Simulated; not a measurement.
## InAs (F-43m): energy less the reference against volume, fitted and tested on a withheld row

The database entry behind the starting cell differs from later determinations by our own check (about 0.4 % short), so it need not match the best structure at ambient conditions.

System: InAs (F-43m), 1 As and 1 In in the cell. From the study “Phonons of InAs (F-43m) against volume”.

Method: DFT LDA, scalar-relativistic, plane waves, PAW; PAW set soft_1. Settings shared by all rows: cutoff 420 eV, 12×12×12 k-mesh, Gaussian occupations. The PAW files were made for PBE; the program adapts parts of them to the functional of the run, but their partial waves stay those of PBE, an approximation that was not tested in this session. Only the zone centre was solved, so an instability at another wavevector cannot show here. The k mesh is shifted off Γ, so the gap on the mesh misses a band edge that lies there. The shift also lowers the symmetry that the program can use, which splits degenerate modes slightly; labels are left out.

Each row is one cell with its response, relaxed at fixed volume as far as symmetry leaves anything free; energies are extrapolated to zero smearing, and E0 is that at rest; shape and atoms are relaxed in each cell where symmetry leaves them free; all runs use 12×12×12 k points and Gaussian smearing of 0.015 eV.

Computed values, one withheld:

```csv
volume (Å³/atom),energy less the reference (meV/atom)
24.612,62.70
25.159,38.50
25.706,?
26.253,8.88
26.8,2.14
27.073,0.53
27.347,0.00
27.894,1.97
28.441,7.59
28.988,16.48
```

Choose a law, fit it, and give the withheld energy less the reference (volume = 25.706 Å³/atom).

**Law.** Energy against volume follows the Birch–Murnaghan form, which is a polynomial in the Eulerian strain: third order, a cubic in t = (V/27.073)^(−2/3) − 1. In symbols, E = c0 + c1 t + c2 t² + c3 t³, with energy less the reference in meV/atom.

**Fit.** Least squares on 9 rows gives c0 = 0.53026, c1 = 157.682, c2 = 11768.4 and c3 = 4217.61.

```csv
volume (Å³/atom),t,computed,fit,computed − fit
24.612,0.065597,62.70,62.703,-0.003
25.159,0.050095,38.50,38.493,0.007
26.253,0.020716,8.88,8.885,-0.005
26.8,0.0067796,2.14,2.141,-0.001
27.073,0,0.53,0.530,0.000
27.347,-0.0066908,0.00,0.001,-0.001
27.894,-0.019719,1.97,1.965,0.005
28.441,-0.032329,7.59,7.590,0.000
28.988,-0.044541,16.48,16.482,-0.002
```

The slope vanishes at t = -0.006724, so the minimum lies at V = 27.073 × (1 + t)^(−3/2) = 27.35 Å³/atom. There B = V d²E/dV² = (4/9)(1 + t)² (d²E/dt²) / V = 60 GPa.

**Prediction.** At volume = 25.706 Å³/atom, t = 0.035145, so the law predicts 20.791 meV/atom. The computed value is 20.79 meV/atom, within one unit of its last digit of the prediction. The row lies between fitted rows, so this is an interpolation. The miss is of the size of the rounding of the printed values.

Measured cost of this study's runs, whether or not they are used above (LDA, InAs, 2 atoms, k-mesh 12×12×12, cutoff 420 eV), all on 4 threads of AMD EPYC 7B13 (Zen 3), shared host:

| run | runs | wall time |
| --- | --- | --- |
| cell relaxation | 11 | 5.5 to 9.9 s each |
| DFPT phonons | 10 | 26 to 29 s each |

[Logs are printed without paths, hosts, clocks, repeated set-up lines and the standing remarks that a program may print on its own settings, such as how far it seeks lower states.]

[Hosts, paths, dates, database ids (printed as entryN), source tags and the programs' standing remarks are cut or masked in the printed files.]
